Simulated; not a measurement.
**TmMg (Pm-3m): relaxing the cell for a phonon run**

Wanted: the relaxed cell of TmMg (Pm-3m).

Calculated with an electronic-structure code; DFT PBEsol, scalar-relativistic, plane waves, PAW.

In doubt: a part-filled 4f shell, where there is one, can sit in one of many states (steps 2, 3, 4, 6), so energies may not be the lowest and differences between runs may mislead; derivatives with an open 4f shell can jump between states (steps 2, 3, 4, 6), which bears on forces and vibrations.

### Step 1. The starting structure

Symmetry: Pm-3m, No. 221, cubic system. Conventional cell: a = 3.749 Å, b = 3.749 Å, c = 3.749 Å, α = 90.00°, β = 90.00°, γ = 90.00°. Nearest to Tm lie 8 Mg at 3.25 Å. Nearest to Mg lie 8 Tm at 3.25 Å. Farther neighbours are not listed.

### Step 2. A magnetic order at the starting cell, 2 atoms

Phonons depend on the magnetic state, so simple orders are compared first, at the starting cell. This run starts ferromagnetic.

Input file input.yaml:

```yaml
crystal:
  lattice:
    - [3.749, 0.0, 0.0]
    - [0.0, 3.749, 0.0]
    - [0.0, 0.0, 3.749]
  atoms:
    - { symbol: Tm, position: [0.5, 0.5, 0.5], spin: 2.0 }
    - { symbol: Mg, position: [0.0, 0.0, 0.0] }
kpoints:
  mp_grid: { grid: [8, 8, 8] }
hamiltonian:
  xc: pbesol
scf:
  occupations: { method: gaussian, width: 0.05 }
  max_iter: 100
output:
  forces: true
  stress: true
  eigenvalues: true
  populations: true
magnetization:
  spin_polarized: true
```

Started as:

```sh
dft run input.yaml --threads 8 --pin off --max-ram 14336MiB --backend cpu --events-out ev --progress --plain --runs-dir out
```

Numbers of over 12 decimals in the logs are rounded to 6 here.

Output:

```text
[...]
k-point 2 ↑: bands = [... 13 lower, 8.3811, 8.4250, 8.4250, 9.0141, 10.2332, 12.5201, 12.5201, 13.9493, ... 1 higher]
  k-point 34 ↓: bands = [... 13 lower, 9.1239, 9.1239, 9.4505, 9.4505, 9.4505, 11.6765, 13.0497, 13.0497, ... 1 higher]
--- Löwdin populations: 2 sites ---
  site symbol       q [e]    m [muB]
     0     Tm     23.9832     1.2002
     1     Mg      8.7940    -0.0046
  spilling = 0.006752 (of n_electrons = 33.000000)
[key lines of the parts left out:]
SCF converged after 20 iterations
Magnetization: 1.1711 μB (17.0855 up, 15.9145 down)
Free energy (F): -14707.667649 eV
Fermi energy:    9.436626 eV
P = ⅓ Tr σ = 1.4185 GPa (14.185 kbar)
```

The job ended after 1.6 s (8 threads of AMD EPYC 9R45, shared host; peak memory 0.47 GiB).

This step gave:

```yaml
magnetization: 1.171 μB
absolute_magnetization: 1.377 μB
site_moments: 1.263, -0.02798 μB
pressure: 1.418 GPa
volume_per_atom: 26.35 Å³
gap_on_the_k_mesh: 0 eV
```

The cell carries a net spin moment of 1.17 μB and an absolute one of 1.38 μB.

### Step 3. A magnetic order at the starting cell, 4 atoms

Phonons depend on the magnetic state, so simple orders are compared first, at the starting cell. This run starts antiferromagnetic, q = (0.5, 0.5, 0.5).

System of this step: TmMg (Pm-3m). The structure is cubic, space group Pm-3m (No. 221). The conventional cell has a = 3.749 Å, b = 3.749 Å, c = 3.749 Å, α = 90.00°, β = 90.00°, γ = 90.00°. Nearest to Tm lie 8 Mg at 3.25 Å. Nearest to Mg lie 8 Tm at 3.25 Å. Farther neighbours are not listed.

input.yaml, the sections that differ from step 2:

```yaml
crystal:
  lattice:
    - [3.749, 3.749, 0.0]
    - [3.749, 0.0, 3.749]
    - [3.749, 0.0, -3.749]
  atoms:
    - { symbol: Tm, position: [0.5, 0.25, 0.75], spin: 2.0 }
    - { symbol: Tm, position: [0.5, 0.75, 0.25], spin: -2.0 }
    - { symbol: Mg, position: [0.0, 0.0, 0.0] }
    - { symbol: Mg, position: [0.0, 0.5, 0.5] }
# kpoints, hamiltonian, scf, output, magnetization: as in step 2
```

Output:

```text
[...]
Crystal: 4 atoms, lattice volume = 105.384 Å³
Basis set: ecut = 420 eV, 2085 PW (Γ), exchange–correlation on 72×72×72 points (8 copies of the dense FFT grid, shifted against one another)
Bands: 42, of which v1, the nominal top of the filled ones, is band 33 counted from 1 (32 counted from 0)
Symmetry: 48 space group operations
[...]
k-point 28 ↓: bands = [... 29 lower, 9.1386, 9.1386, 9.3581, 9.3581, 9.4125, 10.4423, 10.4423, 10.9028, ... 5 higher]
--- Löwdin populations: 4 sites ---
  site symbol       q [e]    m [muB]
     0     Tm     23.9786     1.2913
     1     Tm     23.9786    -1.2913
     2     Mg      8.7922    -0.0000
     3     Mg      8.7922    -0.0000
  spilling = 0.006947 (of n_electrons = 66.000000)
[key lines of the parts left out:]
SCF converged after 29 iterations
Magnetization: 0.0000 μB (33.0000 up, 33.0000 down)
Free energy (F): -29415.340846 eV
Fermi energy:    9.419259 eV
P = ⅓ Tr σ = 1.5108 GPa (15.108 kbar)
```

Wall time 10 s (8 threads); peak memory 1.2 GiB.

This step gave:

- absolute magnetization: 2.656 μB
- site moments: 1.305, -1.305, -5.30e-8, -5.30e-8 μB
- pressure: 1.511 GPa

The cell carries a net spin moment of 0.00 μB and an absolute one of 2.66 μB, so the moments cancel.

### Step 4. A magnetic order at the starting cell, 4 atoms (run 2)

Phonons depend on the magnetic state, so simple orders are compared first, at the starting cell. This run starts antiferromagnetic, q = (0, 0, 0.5).

input.yaml, the sections that differ from step 3:

```yaml
crystal:
  lattice:
    - [3.749, 0.0, 0.0]
    - [0.0, 3.749, 0.0]
    - [0.0, 0.0, 7.498]
  atoms:
    - { symbol: Tm, position: [0.5, 0.5, 0.25], spin: 2.0 }
    - { symbol: Tm, position: [0.5, 0.5, 0.75], spin: -2.0 }
    - { symbol: Mg, position: [0.0, 0.0, 0.0] }
    - { symbol: Mg, position: [0.0, 0.0, 0.5] }
kpoints:
  mp_grid: { grid: [8, 8, 4] }
# hamiltonian, scf, output, magnetization: as in step 3
```

Output:

```text
[...]
Crystal: 4 atoms, lattice volume = 105.384 Å³
Basis set: ecut = 420 eV, 2041 PW (Γ), exchange–correlation on 54×54×108 points (8 copies of the dense FFT grid, shifted against one another)
Bands: 42, of which v1, the nominal top of the filled ones, is band 33 counted from 1 (32 counted from 0)
Symmetry: 16 space group operations
[...]
k-point 74 ↓: bands = [... 29 lower, 8.9809, 9.0800, 9.0987, 9.1050, 9.4447, 9.5105, 9.5122, 10.4805, ... 5 higher]
--- Löwdin populations: 4 sites ---
  site symbol       q [e]    m [muB]
     0     Tm     23.9788     1.2395
     1     Tm     23.9788    -1.2396
     2     Mg      8.7943     0.0000
     3     Mg      8.7943     0.0000
  spilling = 0.006875 (of n_electrons = 66.000000)
[key lines of the parts left out:]
SCF converged after 6 iterations
Magnetization: -0.0000 μB (33.0000 up, 33.0000 down)
Free energy (F): -29415.344517 eV
Fermi energy:    9.421424 eV
P = ⅓ Tr σ = 1.4420 GPa (14.420 kbar)
```

The job ended after 26 s (8 threads; peak memory 1.9 GiB; 3.2 min of CPU time).

The cell carries a net spin moment of 0.00 μB and an absolute one of 2.64 μB, so the moments cancel.

### Step 5. The orders compared

An antiferromagnetic start is carried into the relaxation if it ends more than 3 meV per atom below the ferromagnetic start.

Numbers from this step:

| Item | Value |
| --- | --- |
| start carried on | antiferromagnetic, q = (0, 0, 0.5) |

Orders, by row:

```tsv
starting order	atoms	energy from the first start (meV/atom)	largest moment (μB)	gap on mesh (eV)	net moment of the cell (μB)	order kept
ferromagnetic	2	0	1.26	0	1.17	yes
antiferromagnetic, q = (0.5, 0.5, 0.5)	4	-1.9	1.31	0	0	yes
antiferromagnetic, q = (0, 0, 0.5)	4	-3.2	1.29	0	0	yes
```

The start carried on is the antiferromagnetic, q = (0, 0, 0.5) one.

### Step 6. Probe on a coarse mesh

A quick single point on a coarse mesh tells whether the cell has a gap and how far it is from rest, which sets the k mesh and smearing that follow.

Edit input.yaml of step 4 so:

```diff
@@ -11,3 +11,3 @@
 kpoints:
-  mp_grid: { grid: [8, 8, 4] }
+  mp_grid: { grid: [6, 6, 4] }
 hamiltonian:
@@ -15,4 +15,4 @@
 scf:
-  occupations: { method: gaussian, width: 0.05 }
-  max_iter: 100
+  occupations: { method: gaussian, width: 0.1 }
+  lower_state_search: "off"
 output:
```

Output:

```text
[...]
Crystal: 4 atoms, lattice volume = 105.384 Å³
Basis set: ecut = 420 eV, 2041 PW (Γ), exchange–correlation on 54×54×108 points (8 copies of the dense FFT grid, shifted against one another)
Bands: 42, of which v1, the nominal top of the filled ones, is band 33 counted from 1 (32 counted from 0)
Symmetry: 16 space group operations
[...]
k-point 29 ↓: bands = [... 29 lower, 8.9764, 9.0938, 9.0938, 9.1136, 9.4381, 9.5095, 9.5095, 10.4816, ... 5 higher]
--- Löwdin populations: 4 sites ---
  site symbol       q [e]    m [muB]
     0     Tm     23.9820     1.2477
     1     Tm     23.9820    -1.2477
     2     Mg      8.7913    -0.0000
     3     Mg      8.7913    -0.0000
  spilling = 0.006870 (of n_electrons = 66.000000)
[key lines of the parts left out:]
SCF converged after 26 iterations
Magnetization: 0.0000 μB (33.0000 up, 33.0000 down)
Free energy (F): -29415.405282 eV
Fermi energy:    9.414783 eV
P = ⅓ Tr σ = 1.4784 GPa (14.784 kbar)
```

Run time: 1.4 s. Hardware: 8 threads; peak memory 0.72 GiB; 8.4 s of CPU time.

Numbers from this step:

```yaml
absolute_magnetization: 2.640 μB
site_moments: 1.292, -1.292, 9.31e-17, -9.59e-17 μB
pressure: 1.478 GPa
```

The coarse mesh shows no gap and a pressure of 1.5 GPa.

(Continued in part 2 of 2.)

[Logs are printed without paths, hosts, clocks, repeated set-up lines and the standing remarks that a program may print on its own settings, such as how far it seeks lower states.]

[Hosts, paths, dates, database ids (printed as entryN), source tags and the programs' standing remarks are cut or masked in the printed files.]
